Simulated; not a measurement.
# C_i (10-fold void) (−2) in a 128-atom cell of C (Fd-3m), part 2 of 2

How does the lattice of C (Fd-3m) respond to C_i (10-fold void) at charge −2, and which states lie at the filling edge? The model is a cell of 128 host atoms with 1 C put in.

Plane-wave PAW DFT, PBEsol; relaxation and single points of a defect supercell at fixed charge in a uniform background.

So far. Step 2 (Relaxation, PBEsol): Among the atoms that came to bonding distance: C54–C129 1.33 Å (from 1.78).

### Step 3. Single point

Level of this step: plane-wave PAW DFT, PBEsol; single point of a charged defect supercell on the structure relaxed with PBEsol.

Defect states can disperse in a cell of this size, so the energy is taken again at a 2×2×2 shifted mesh, on the relaxed structure. This run also reports how far each state near the gap is spread.

The sampling is now a 2×2×2 shifted mesh.

Contents of qm2.point/input.yaml:

```yaml
crystal:
  checkpoint: "../qm2.relax.run"
  host: checkpoint
total_charge: -2
basis:
  ecutwfc: 420
  xc_grid: 2
hamiltonian:
  xc: pbesol
kpoints:
  mp_grid: { grid: [2, 2, 2], shift: [0.5, 0.5, 0.5] }
scf:
  occupations: { method: fermi_dirac, width: 0.01 }
  max_iter: 80
output:
  forces: true
  eigenvalues: true
  charged_corrections:
    epsilon: 5.87
    static_epsilon: 5.87
    defect_position: [0.1875, 0.6875, 0.6875]
  eigenstates: { localisation: true }
  populations: true
  band_densities: [{ bands: [v1, v1] }, { bands: [c1, c1] }]
  write_density: true
  write_potential: true
  volumetric_format: npy
  elf: true
checkpoint:
  read: "../qm2.relax.run"
  write: "../qm2.point.run"
  compress: false
  write_wavefunctions: false
  write_every: 100000
```

Started as:

```
$ dft run input.yaml --threads 8 --pin off --max-ram 22609MiB --backend cpu --events-out ev --progress --plain --runs-dir out
```

Numbers of over 12 decimals in the logs are rounded to 6 here.

The program printed:

```text
[...]
crystal.checkpoint: the structure is that of <dir>, a `relax` run, at its step 17: its result, under pbesol at a charge of -2 e; 129 atoms read, 0 with a starting moment; crystal.structure_sha256 for this input is
[...]
Crystal: 129 atoms, lattice volume = 718.125 Å³
Basis set: ecut = 420 eV, 14163 PW (Γ), exchange–correlation on 144×144×144 points (8 copies of the dense FFT grid, shifted against one another)
Bands: 388, of which v1, the nominal top of the filled ones, is band 259 counted from 1 (258 counted from 0)
Symmetry: 1 space group operations
[...]
k-points: 4 of 8 (time reversal used)
[...]
iter 1 solved again at ethr=7.23e-6 eV; its pass at ethr=3.10e-3 eV (dr2=3.75e-2 eV) is discarded
[...]
SCF iter   6: F=-31773.433658 eV  HF=-31773.433658 eV  |F-HF|=1.02e-8  |Δ(HF+E_count)|=   4.16e-7  Δρ=2.95e-6  dr2=4.95e-8  ethr=1.93e-11  ⟨swp⟩=13.2  Hψ=10721  notcnv=0
SCF 1 converged in 6 iterations: F = -31773.433658 eV  dr2 = 4.95e-8
[...]
SCF converged after 6 iterations
Free energy (F): -31773.433658 eV
[...]
Internal energy: -31773.433658 eV  (E = F + TS)
E sigma→0 (E₀):  -31773.433658 eV
Fermi energy:    17.357004 eV
[...]
--- Forces (eV/Å), atoms counted from 1 ---
  atom   1  C      0.03831967     0.03341904     0.04006106
  atom   2  C     -0.04821075    -0.04136503    -0.03518795
  [... 21 atoms left out ...]
  atom  24  C     -0.01746423    -0.05290768    -0.04099625
  [... 5 atoms left out ...]
  atom  30  C     -0.07696794    -0.13651151    -0.02207377
  atom  31  C      0.04233576    -0.00161494    -0.00956234
  atom  32  C      0.06538107     0.04414507     0.03468328
  [... 22 atoms left out ...]
  atom  55  C     -0.09558099     0.11858668    -0.08029218
  atom  56  C      0.04068680     0.05778211     0.01481784
  [... 4 atoms left out ...]
  atom  61  C      0.08143828     0.11095352    -0.17050856
  atom  62  C      0.02096643     0.02801608     0.05616283
  atom  63  C     -0.14572991    -0.01378828    -0.02886674
  [... 65 atoms left out ...]
  atom 129  C      0.09374563    -0.08247564     0.31666456
  max |Σ_I F_I| component: 6.61e-5 eV/Å
--- Charged-cell corrections in eV (Makov–Payne, q = -2.000 e, ε = 5.870) ---
[...]
E_corr1          = +1.582401  (monopole, q²α_M/2εL)
[...]
--- Band table (eV) ---
[...]
[... further k-points left out ...]
--- Löwdin populations: 129 sites ---
  site symbol       q [e]
     0      C      3.9962
     1      C      3.9977
  [... 21 atoms left out ...]
    23      C      3.9959
  [... 5 atoms left out ...]
    29      C      3.9784
    30      C      4.0022
    31      C      4.0330
  [... 22 atoms left out ...]
    54      C      3.9535
    55      C      3.9926
  [... 4 atoms left out ...]
    60      C      4.0535
    61      C      3.9368
    62      C      3.9720
  [... 65 atoms left out ...]
   128      C      4.1995
  spilling = 0.003559 (of n_electrons = 518.000000)
--- Band densities, each state counted as filled ---
  window                                       electrons  max residual (eV)  cut levels
  bands: [v1, v1]                               2.000000             3.5e-9           0
  bands: [c1, c1]                               2.000000             1.0e-4           0
```

Wall time 69 s (8 threads of Arm Neoverse V2, shared host); peak memory 5.3 GiB.

In the SCF lines HF is the Harris–Foulkes energy and dr2 the Hartree energy of the density residual, in eV; the loop may stop once dr2 is under the threshold and the program's other checks hold. Hψ counts applications of the Hamiltonian.

Under PBEsol at a 2×2×2 shifted mesh the largest force component on this structure is 0.32 eV/Å, so it isn't at rest in these settings.

From eigenstates.tsv, first k-point; energies on the run's zero. The participation number counts the atoms that a state is spread over, of 129; bands count from 0.

```csv
spin,band,energy (eV),occupation,participation,largest share on,share
both,253,12.793,2.00,76.2,C129,0.05
both,254,13.078,2.00,22.2,C61,0.15
both,255,13.302,2.00,126.2,C63,0.01
both,256,13.405,2.00,75.6,C61,0.06
both,257,15.795,2.00,5.6,C64,0.40
both,258,16.634,2.00,9.1,C129,0.31
both,259,17.991,0.00,118.4,C17,0.01
both,260,18.025,0.00,116.8,C41,0.02
both,261,18.057,0.00,117.6,C44,0.01
both,262,18.085,0.00,106.6,C4,0.02
both,263,18.190,0.00,112.8,C21,0.02
```

Under PBEsol at the first k-point of a 2×2×2 shifted mesh, the highest filled state is spread over 9 of 129 atoms, and the lowest empty one, 1.36 eV above it, is spread over 118 of 129 atoms.

Valence electrons by atom (Löwdin), nearest atoms first, with the excess over far atoms of the same element, which can also hold differences between inequivalent host sites (the log counts sites from 0):

```csv
atom,distance from the centre (Å),electrons,excess
C129,0.91,4.200,0.201
C63,1.00,3.972,-0.026
C31,1.58,4.002,0.004
C32,1.72,4.033,0.035
C55,1.78,3.954,-0.044
C61,1.79,4.053,0.055
C24,1.81,3.996,-0.002
C56,1.83,3.993,-0.005
```

Smooth density of the highest filled band in the ac plane at fractional y = 0.688, through the centre, with atoms of C within 0.45 Å of it.

Ten steps, logarithmic in the rise over the least value, from '0' (0.00 Å⁻³) to '9' (0.63 Å⁻³), each cell a mean:
```
0000000000000000000000000000
0000000000000000000000000000
0000000000000000000000000000
0000000000000000000000000000
2110002210000000000000000001
3210012331000000000000000002
2201221111000000000000000001
0003552342000000000000000000
0013687576300000000000000000
0012579899630010000000000000
0001356589751011000000000000
0000012147752011000000000000
0000000013442001000000000000
0000000000121000000000000000
0000000000001100000000000000
0000000000000110000000000000
0000000010000110000000000000
0000000000000000000000000000
0000000000000000000000000000
0000000000000000000000000000
0000000000000000000000000000
0000000000000000000000000000
0000000000000000000000000000
0000000000000000000000000000
```
Columns run along a (10.1 Å), rows up along c (10.1 Å). Atoms in or near the plane, at fractional coordinates: C at (0.25, 0.72), C at (0.27, 0.60).

Smooth density of the lowest empty band in the ac plane at fractional y = 0.688, through the centre, with atoms of C within 0.45 Å of it.

Ten steps, logarithmic in the rise over the least value, from '_' (0.03 × 1e-2 Å⁻³) to '@' (1.35 × 1e-2 Å⁻³), each cell a mean:
```
%%####**++====**##**++----++##%%##**++**##%%%%%%%%####%%
####****++======++++++------++**##**++++++**##%%%%%%####
******++==--------========--==++******++++==++####%%####
**++++++==::..::::------==++++++++****##**++==****######
++::..----::--++==--::::==++****++++**##%%##++++++******
++++==::..--==####**--::::==****++==++**%%%%##++++++++**
******++====++**%%##++::::--++****==--==**####**++++++++
++**####**##********==::::::--++++++----==++****++++++++
==++**####@@@@##**==..__------==****++++====++****++++++
++++++**##%%@@%%%%##==--++**++==++**######********++****
**++++++****##**%%%%**==**####++++**####%%%%##****++++##
**++++++++++==--++##**++++****++++++**######******++++**
====++++++====::..==++++++++==::--++******++==++++**++++
==::--========::::--==++++==::__::==++****++::::==++**++
**======--======--==++++++++--..==++**####**--::--++**##
##**++++----++**====++++****==..==**##%%%%##++======**##
####****==..==**++====++**##**----**##%%%%##++++++++**##
++**####++==--==++====++**####++==++**##%%##**##********
****####****++++++++==++**####**++++**######**######****
**++++******++++++++++********++++**######**++++********
++==----====++++++++++****++++==++**######**==--==++****
++==--..__..==++++++++++++++++====**##%%%%##--__::==++**
++++==::..__--++**++====++****++====**%%%%##::--==++****
##****++==--==**##**==--==**%%%%**==++##%%%%**##****####
```
Columns run along a (10.1 Å), rows up along c (10.1 Å). Atoms in or near the plane, at fractional coordinates: C at (0.25, 0.72), C at (0.27, 0.60).

Electrostatic potential energy in the ac plane at fractional y = 0.688, through the centre, with atoms of C within 0.45 Å of it. With pseudopotentials it is smooth inside the atoms' cores, unlike the true potential.

Ten even steps from '0' (-18 eV) to '9' (16 eV), each cell a mean:
```
6468999756899865689986568998
9889999998999998899999889999
9999999999999999999999999999
8899999999998778999877899987
3689876799998525899842589985
1279850159999612699861168986
6579971006999975789986568998
9899985115999998899999889999
9999960148999999999999999999
7899960006998888999877899987
3589995004998536899852589985
1269999757999622799861168986
6578999999999875789986578998
9889999999999998899999889999
9999999999999999999999999999
7899987789998778999877899987
2589985258998425899852589985
1168996116898611689861168986
6568998757899865789986568998
9889999988999998899999889999
9999999999999999999999999999
8899987889998778989877899987
2589985258998424899842589985
0168996116898611689861168986
```
Columns run along a (10.1 Å; values clipped at the 3rd and 97th percentile), rows up along c (10.1 Å). Atoms in or near the plane, at fractional coordinates: C at (0.25, 0.72), C at (0.27, 0.60).

From the caveats of place-levels on the PBEsol run of this state at a 2×2×2 shifted mesh, each cut to its opening words:

- charge −2: it parts from the run that its charge is read beside by 2 carriers, of which the mean alone is read, by its potential at epsilon 5.87, taken for that of held [...]
- charge −2: a band-filling correction moves a carrier to the host's band edge, which changes its energy by -0.147 eV

### Step 4. What came out

* charge: −2
* total moment: none, the run has no spin polarisation
* energy gained in the first finished relaxation of this state as set up: 20.17 eV, from the start as set up
* largest displacement from the places given at the start: 0.90 Å
* neighbours of C129: C 1.33, C 1.34, C 1.44, C 1.76, C 1.86, C 2.06, C 2.10 Å
* highest filled state at the first k-point: spread over 9 of 129 atoms
* lowest empty state at the first k-point: 1.36 eV above it, spread over 118 of 129 atoms

In words: At charge −2 the cell relaxes by 20.17 eV from its start (a figure that depends in part on that start) in its first finished relaxation; after the last one (PBEsol) atoms stand up to 0.90 Å from the places given at the start; at the first k-point the highest filled state is spread over 9 of 129 atoms and the lowest empty one lies 1.36 eV above it. place-levels (PBEsol) holds charge −2 at 0 μB, and puts (−1/−2) at 4.03 eV (with band filling) (no change of the lowest state) above the valence top, with a gap of 4.02 eV. The energy fell by 20.173 eV from the randomly displaced start; against the sites as typed, C129 ends farthest off, by 0.90 Å, once the mean shift is taken out. C129 ends 0.91 Å from where it was put, so the defect's name tells the start alone. Against a neutral run at the same places, place-levels reads the difference in charge as narrow (1.23 Å where it is widest against the cell, wide from 1.42 Å); the carrier so read can be that of either run. Under PBEsol at a 2×2×2 shifted mesh, the place-levels run that reads this state adds a band-filling term of -0.15 eV, which it does where it finds carriers beyond a band edge of the host. What this leaves open: PBEsol makes the gap too small and tends to spread out bound carriers; force components of up to 0.32 eV/Å remain in a run at the final settings.

[Logs are printed without paths, hosts, clocks, repeated set-up lines and the standing remarks that a program may print on its own settings, such as how far it seeks lower states.]

[Hosts, paths, dates, database ids (printed as entryN), source tags and the programs' standing remarks are cut or masked in the printed files.]

[A defect's name tells the site on which it was built; relaxed atoms can leave that site.]

[For some hosts the program warned that the k-mesh of the response run may be too coarse for force constants and the static dielectric constant; such warnings are not shown here.]
